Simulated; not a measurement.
# TlGaSe2 (I4/mcm): a many-body input that goes wrong, and its mend

What is wrong with this input for TlGaSe2 (I4/mcm)?

Main program and level: unnamed code; G0W0 on PBE, plane waves, PAW.

## (1) The structure

It takes space group I4/mcm (No. 140, tetragonal). Conventional cell: a = 8.053 Å, b = 8.053 Å, c = 6.417 Å, α = 90.00°, β = 90.00°, γ = 90.00°. Nearest to Tl lie 2 Tl at 3.21 Å and 8 Se at 3.44 Å. Nearest to Ga lie 4 Se at 2.40 Å. Nearest to Se lie 2 Ga at 2.40 Å and 4 Tl at 3.44 Å. Farther neighbours and most contacts between anions are not listed.

The cell and positions come from the Crystallography Open Database and are kept as given unless a step says otherwise. Spin-orbit coupling is left out unless a step names it. The default PAW set here is soft_2. Its files were made with PBE.

## (2) First try

input.yaml

```yaml
crystal:
  lattice:
    - [-4.0265, 4.0265, 3.2085]
    - [4.0265, -4.0265, 3.2085]
    - [4.0265, 4.0265, -3.2085]
  atoms:
    - { symbol: Tl, position: [0.25, 0.25, 0.0] }
    - { symbol: Tl, position: [0.75, 0.75, 0.0] }
    - { symbol: Ga, position: [0.75, 0.25, 0.5] }
    - { symbol: Ga, position: [0.25, 0.75, 0.5] }
    - { symbol: Se, position: [0.657, 0.157, 0.814] }
    - { symbol: Se, position: [0.157, 0.343, 0.5] }
    - { symbol: Se, position: [0.343, 0.843, 0.186] }
    - { symbol: Se, position: [0.843, 0.657, 0.5] }
kpoints:
  mp_grid: { grid: [2, 2, 2] }
hamiltonian:
  xc: pbe
scf:
  occupations: { method: fixed }
gw:
  n_empty_bands: 4
  ecut_chi: 60
  qp_bands: [v1, c9]
  qp_kpoints: band_edges
  screening: { model: contour_deformation }
```

Started as:

```console
$ dft run input.yaml --threads 3 --pin off --max-ram 64512MiB --backend cuda --events-out ev --progress --plain --runs-dir out --devices 1 --max-vram 24GiB  # rebuilt from the run's record
```

Numbers of over 12 decimals in the logs are rounded to 6 here.

What it wrote:

```text
Error: invalid value for `gw.qp_bands`: [v1, c9] must end among the 62 bands that are solved (gw.n_empty_bands), of which c4 is the highest
```

Elapsed: 0.08 s, on 3 threads of AMD EPYC 7R13 (Zen 3), shared host; peak memory 0.11 GiB.

Q: What is the fault?

The program refused the input before any cycle.

The program's message: “Error: invalid value for `gw.qp_bands`: [v1, c9] must end among the 62 bands that are solved (gw.n_empty_bands), of which c4 is the highest”

The fault: window above the summed bands. Levels can be corrected only among the bands that are solved.

## (3) A better input

Now the one-shot GW correction: screening in the RPA, then the self-energy of the levels asked for.

Edit input.yaml of step 2 so:

```diff
@@ -15,3 +15,3 @@
 kpoints:
-  mp_grid: { grid: [2, 2, 2] }
+  mp_grid: { grid: [4, 4, 4] }
 hamiltonian:
@@ -21,5 +21,5 @@
 gw:
-  n_empty_bands: 4
-  ecut_chi: 60
-  qp_bands: [v1, c9]
+  n_empty_bands: 338
+  ecut_chi: 80.0
+  qp_bands: [v2, c2]
   qp_kpoints: band_edges
```

What it wrote:

```text
GPUs: using 1 of 1 available (devices: 1).
[...]
device memory: the entry about to start is reckoned to put 4.3 GiB on a device that reports 63.1 GiB free (of which the cap on the GPU budget leaves the run 24.0 GiB)
GPU FFT provider: cuFFT
GPU libraries: cuBLAS 13.8.2, cuFFT 12.4.0, cuSOLVER 12.3.4
Crystal: 8 atoms, lattice volume = 208.074 Å³
Basis set: ecut = 420 eV, 4047 PW (Γ)
Bands: 70, of which v1, the nominal top of the filled ones, is band 58 counted from 1 (57 counted from 0)
Symmetry: 16 space group operations
[...]
k-points: 13 of 64
[...]
GPU buffer pool allocated for 91125 grid points (all kernels)
GPU transforms: local potential and band sums: pruned to the plane-wave sphere, on 45×45×45
[...]
SCF iter   1: F=—  HF=-52335.017903 eV  |F-HF|=—  |Δ(HF+E_count)|=         —  Δρ=7.53e-4  dr2=7.79e-4  ethr=1.77e-3  ⟨swp⟩=5.0  Hψ=3054  notcnv=0  defer=125
[...]
1    57      6.8997   -17.6604     1.9205   -15.2629  0.7533     6.4179     6.4228  root
     1    58      7.0688   -17.8524     2.0367   -15.3562  0.7503     6.6046     6.6093  root
     1    59      9.6162    -9.8273    -3.0166   -13.0592  0.7716     9.8323     9.8314  root
     1    60      9.7544    -8.4733    -3.4317   -12.1823  0.7906    10.0327    10.0316  root
     2    57      6.7912   -16.7260     1.6912   -14.5299  0.7539     6.2805     6.2863  root
     2    58      6.9707   -17.2593     1.8731   -14.9392  0.7535     6.5195     6.5237  root
     2    59      8.7999    -9.1588    -2.8685   -12.1740  0.7850     8.9468     8.9464  root
     2    60      9.6113    -8.4309    -3.3578   -12.0615  0.7932     9.8852     9.8841  root
[...]
12    57      6.9973   -17.2651     2.1548   -14.6553  0.7419     6.5372     6.5423  root
    12    58      7.6064   -17.5593     1.4159   -15.7321  0.7615     7.1920     7.1951  root
    12    59      8.0701    -8.4330    -2.8688   -11.4502  0.7941     8.2189     8.2185  root
    12    60     10.4869   -10.6113    -3.7861   -14.9418  0.7649    11.0380    11.0312  root
[key lines of the parts left out:]
SCF converged after 7 iterations
Free energy (F): -52335.018325 eV
Fermi energy:    7.606381 eV
```

The job ended after 29 s (1 × NVIDIA H100 80GB HBM3 (shared by 3 runs) with 3 threads; peak memory 1.9 GiB; 42 s of CPU time).

Reading the cycles: dr2 is the Hartree energy of the density residual (eV), the measure of convergence; HF is the Harris–Foulkes estimate of the energy, which meets the free energy F at convergence.

This step gave:

| Item | Value |
| --- | --- |
| bands summed | 396 |
| RPA ε∞ on this mesh (eigenvalues) | 8.744, 8.744, 9.290 |
| plane waves in the screening matrix | 341 |
| q-points in the mesh | 64 |
| G0W0 gap on the mesh | 1.023 eV |
| k of the valence top | -0.5, -0.5, -0.5 |
| k of the conduction bottom | -0.5, -0.5, -0.5 |
| starting gap on the mesh | 0.4638 eV |
| Z at the valence top | 0.7615 |
| Z at the conduction bottom | 0.7941 |
| least direct G0W0 gap on the computed points | 1.023 eV |

The gap on the mesh goes from 0.46 eV to 1.02 eV, a correction of +0.56 eV. Between the two edge states, bare exchange in place of the xc potential would open the gap by 4.84 eV, and correlation takes back 4.28 eV.

## (4) Results

```
first try  : refused after 0.08 s
better run : G0W0 gap on the mesh 1.02 eV (4×4×4 mesh, 338 empty bands, screening to 80 eV)
```

The second run differs in: mesh, empty bands, screening cutoff (eV) and levels asked. Bands and cutoff are finite, so the gap is not at the basis limit. The miss can reach some tenths of an eV and take either sign; the mesh is an error of its own. Where an edge is built on 6p states of lead, bismuth or thallium, scalar-relativistic gaps usually stand too wide, by a few tenths to over one eV. The many-body steps are scalar-relativistic: spin-orbit coupling is not in them.

[Paths, hosts, dates, memory and timing lines, banners, echoed tables and standing remarks are left out of the program output.]

[Logs are printed without paths, hosts, clocks, repeated set-up lines and the standing remarks that a program may print on its own settings, such as how far it seeks lower states.]

[Runs of the session that timed out or met a known fault of the program may be left out.]

[Cells called generated may have been cut or substituted from an entry of the Crystallography Open Database or the Materials Project.]

[Hosts, paths, dates, database ids (printed as entryN), source tags and the programs' standing remarks are cut or masked in the printed files.]
